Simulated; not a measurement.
**Optical spectrum of BaZrO3, level by level**

How far do the settings move the optical read-outs of BaZrO3?

Method: DFT, PBE, plane-wave PAW, default files, scalar-relativistic, independent-particle optical response without local fields.

Most raw output is cut from this account.

## Step 1: Starting point

The structure is cubic, space group Pm-3m (No. 221). The conventional cell has a = 4.191 Å, b = 4.191 Å, c = 4.191 Å, α = 90.00°, β = 90.00°, γ = 90.00°. Nearest to Ba lie 12 O at 2.96 Å. Zr has 6 O at 2.10 Å nearest. Nearest to O lie 2 Zr at 2.10 Å and 4 Ba at 2.96 Å. Farther neighbours and most contacts between anions are not listed.

## Step 2: Spectrum

With the density converged, the vertical transitions are summed over the zone.

Input file input.yaml:

```yaml
crystal:
  lattice:
    - [4.19134, 0.0, 0.0]
    - [0.0, 4.19134, 0.0]
    - [0.0, 0.0, 4.19134]
  atoms:
    - { symbol: Ba, position: [0.0, 0.0, 0.0] }
    - { symbol: Zr, position: [0.5, 0.5, 0.5] }
    - { symbol: O, position: [0.5, 0.5, 0.0] }
    - { symbol: O, position: [0.5, 0.0, 0.5] }
    - { symbol: O, position: [0.0, 0.5, 0.5] }
kpoints:
  mp_grid: { grid: [5, 5, 5] }
scf:
  occupations: { method: fixed }
hamiltonian:
  xc: pbe
  pseudopotentials: { kind: paw }
output:
  optics:
    e_range: [0, 22]
    de: 0.05
    sigma: 0.1
    nscf_kmesh: { grid: [8, 8, 8] }
    bands: { spectra_wanted_up_to: 22 }
```

Started as:

```console
> dft run input.yaml --threads 4 --pin off --max-ram 8192MiB --backend cpu --events-out ev --progress --plain --runs-dir out
```

Run time: 14 s. Hardware: 4 threads of Arm Neoverse V2, shared host; peak memory 1.1 GiB.

This step gave:

| Quantity | Value |
| --- | --- |
| electronic dielectric constant ε∞, mean over x, y and z (by symmetry where fewer were run) | 4.986 |
| absorption onset, first axis (α over 10⁴ cm⁻¹, or the direct gap if that lies higher) | 3.491 eV |
| main peak of Im epsilon, first axis | 6.288 eV |
| photocurrent from vertical transitions in a film 500 nm thick on a perfect mirror (two passes), AM1.5G, no front reflection, all carriers collected | 0.4452 mA/cm² |
| least direct gap on the mesh | 3.435 eV |
| bands summed | 65 |
| spectra valid up to | 28.89 eV |
| program's estimate of the k-sum error in Im epsilon | 0.07 % |
| electrons in the f-sum | 30.01 |

The Im ε, any direction has structure finer than the step of the table below, so its rows give means over 1 eV, whole bins alone (the curve runs from 0 to 22 eV). Peaks (eV: height): 6.3: 9.45, 8.0: 8.03, 9.4: 7.19, 19.0: 4.70.

Im ε, any direction against photon energy; means over each step:

```
photon energy (eV)  Im ε, any direction
                 2                    0
                 3               0.0113
                 4                 1.05
                 5                 3.62
                 6                 6.78
                 7                 3.37
                 8                 5.89
                 9                 5.38
                10                 5.56
                11                 2.76
                12                 1.39
                13                0.927
                14                0.903
                15                0.730
                16                 1.86
                17                 2.85
                18                 3.68
                19                 3.34
                20                 1.39
                21                 1.59
```

## Step 3: Sum at the mesh points, 8×8×8

How good is the plain sum over mesh points?

Changes to input.yaml since step 2:

```diff
@@ -24,2 +24,3 @@
     nscf_kmesh: { grid: [8, 8, 8] }
+    kdotp_interpolation: "off"
     bands: { spectra_wanted_up_to: 22 }
```

Run time: 5.5 s. Hardware: 4 threads; peak memory 0.48 GiB.

The sum runs over mesh points 0.19 Å⁻¹ apart with no interpolation, so peaks are partly noise of the mesh and static values carry its error.

The Im ε has structure finer than the step of the table below, so its rows give means over 0.5 eV, whole bins alone (the curve runs from 0 to 22 eV). Peaks (eV: height): base run 6.30: 9.45, 8.00: 8.03, 9.40: 7.19, 19.00: 4.70; sum at the mesh points, 8×8×8 4.75: 5.12, 5.45: 7.09, 6.30: 11.7, 7.85: 8.93, 9.50: 7.33, 10.15: 6.61, 19.00: 4.37.

The runs together. The Im ε by photon energy; means over each step:

```
photon energy (eV)  base run  sum at the mesh points, 8×8×8
               3.0    2.3e-5                         2.4e-4
               3.5     0.189                          0.226
               4.0     0.960                          0.765
               4.5      2.32                           2.65
               5.0      3.60                           3.04
               5.5      4.89                           5.52
               6.0      6.70                           6.33
               6.5      6.71                           6.72
               7.0      2.80                           2.93
               7.5      3.69                           3.91
               8.0      7.23                           6.93
               8.5      4.58                           4.15
               9.0      5.02                           5.77
               9.5      6.83                           6.31
              10.0      5.58                           5.94
              10.5      3.98                           4.21
              11.0      2.64                           2.37
              11.5      2.05                           1.83
              12.0      1.27                           1.24
              12.5      1.17                           1.42
              13.0     0.907                           1.00
              13.5     0.776                          0.680
              14.0     0.994                          0.949
              14.5     0.702                          0.636
              15.0     0.662                          0.762
              15.5      1.14                           1.12
              16.0      1.96                           2.00
              16.5      2.36                           2.26
              17.0      2.83                           2.91
              17.5      3.51                           3.45
              18.0      3.58                           3.56
              18.5      3.56                           3.74
              19.0      3.87                           3.70
              19.5      1.93                           1.93
              20.0      1.32                           1.40
              20.5      1.47                           1.40
              21.0      1.74                           1.80
              21.5      1.22                           1.18
```

ε∞ stays at 4.99 and the least direct gap stays at 3.43 eV, in 38 % of the base run's time.

## Step 4: Norm-conserving files

Norm-conserving potentials need a higher cutoff and treat the core region otherwise than PAW, so they check the potentials.

This step: DFT, PBE, plane waves, norm-conserving files, scalar-relativistic, independent-particle optical response without local fields.

Changes to input.yaml since step 3:

```diff
@@ -17,3 +17,3 @@
   xc: pbe
-  pseudopotentials: { kind: paw }
+  pseudopotentials: { kind: nc }
 output:
@@ -24,3 +24,2 @@
     nscf_kmesh: { grid: [8, 8, 8] }
-    kdotp_interpolation: "off"
     bands: { spectra_wanted_up_to: 22 }
```

Wall time 39 s (4 threads); peak memory 1.7 GiB.

Numbers from this step:

| Item | Value |
| --- | --- |
| electronic dielectric constant ε∞, mean over x, y and z (by symmetry where fewer were run) | 4.993 |
| absorption onset, first axis (α over 10⁴ cm⁻¹, or the direct gap if that lies higher) | 3.489 eV |
| main peak of Im epsilon, first axis | 6.291 eV |
| photocurrent from vertical transitions in a film 500 nm thick on a perfect mirror (two passes), AM1.5G, no front reflection, all carriers collected | 0.4473 mA/cm² |
| least direct gap on the mesh | 3.433 eV |
| bands summed | 66 |
| spectra valid up to | 29.45 eV |
| electrons in the f-sum | 30.58 |

The Im ε has structure finer than the step of the table below, so its rows give means over 0.5 eV, whole bins alone (the curve runs from 0 to 22 eV). Peaks (eV: height): base run 6.30: 9.45, 8.00: 8.03, 9.40: 7.19, 19.00: 4.70; norm-conserving files 6.30: 9.41, 8.00: 8.00, 9.40: 7.22, 19.00: 4.85.

The runs together. The Im ε by photon energy; means over each step:

```
photon energy (eV)  base run  norm-conserving files
               3.0    2.3e-5                 2.4e-5
               3.5     0.189                  0.190
               4.0     0.960                  0.959
               4.5      2.32                   2.32
               5.0      3.60                   3.59
               5.5      4.89                   4.88
               6.0      6.70                   6.64
               6.5      6.71                   6.71
               7.0      2.80                   2.79
               7.5      3.69                   3.64
               8.0      7.23                   7.20
               8.5      4.58                   4.59
               9.0      5.02                   5.01
               9.5      6.83                   6.85
              10.0      5.58                   5.62
              10.5      3.98                   4.01
              11.0      2.64                   2.65
              11.5      2.05                   2.04
              12.0      1.27                   1.27
              12.5      1.17                   1.17
              13.0     0.907                  0.863
              13.5     0.776                  0.771
              14.0     0.994                   1.00
              14.5     0.702                  0.702
              15.0     0.662                  0.666
              15.5      1.14                   1.16
              16.0      1.96                   1.98
              16.5      2.36                   2.39
              17.0      2.83                   2.88
              17.5      3.51                   3.57
              18.0      3.58                   3.67
              18.5      3.56                   3.66
              19.0      3.87                   4.00
              19.5      1.93                   1.98
              20.0      1.32                   1.34
              20.5      1.47                   1.52
              21.0      1.74                   1.77
              21.5      1.22                   1.22
```

ε∞ stays at 4.99, the least direct gap stays at 3.43 eV, the onset stays at 3.49 eV and the main peak stays at 6.29 eV, at 2.7 times the base run's time.

## Step 5: Runs side by side

Times are for 4 threads of Arm Neoverse V2, shared host. The runs compared:

```
no.                                              run  electronic dielectric constant ε∞, mean over x, y and z (by symmetry where fewer were run)  least direct gap on the mesh (eV)   time  memory (GiB)
  1                                         spectrum                                                                                       4.986                              3.435   14 s           1.1
  2  sum at the mesh points, 8×8×8 (k not converged)                                                                                       4.986                              3.435  5.5 s          0.48
  3                            norm-conserving files                                                                                       4.993                              3.433   39 s           1.7
```

## Step 6: What came out

```
electronic dielectric constant ε∞, mean over x, y and z (by symmetry where fewer were run) (independent particles)                                  : 4.99
absorption onset, first axis (α over 10⁴ cm⁻¹, or the direct gap if that lies higher)                                                               : 3.49 eV
main peak of Im epsilon, first axis                                                                                                                 : 6.29 eV
photocurrent from vertical transitions in a film 500 nm thick on a perfect mirror (two passes), AM1.5G, no front reflection, all carriers collected : 0.445 mA/cm²
```

What this shows: ε∞ changes by under 1 % in “norm-conserving files” and “sum at the mesh points, 8×8×8”. The absorption coefficient passes 10⁴ cm⁻¹ at 3.49 eV, in the ultraviolet, so the visible is passed. Excitons and phonon-assisted transitions are missing, and so are local fields; PBE gaps are as a rule too small, which pulls the onset down and ε∞ up. In the base run ε includes the program's bounded estimate of what the bands above those summed add. Spin-orbit coupling is left out although heavy atoms are present.

[Logs are printed without paths, hosts, clocks, repeated set-up lines and the standing remarks that a program may print on its own settings, such as how far it seeks lower states.]

[Hosts, paths, dates, database ids (printed as entryN), source tags and the programs' standing remarks are cut or masked in the printed files.]
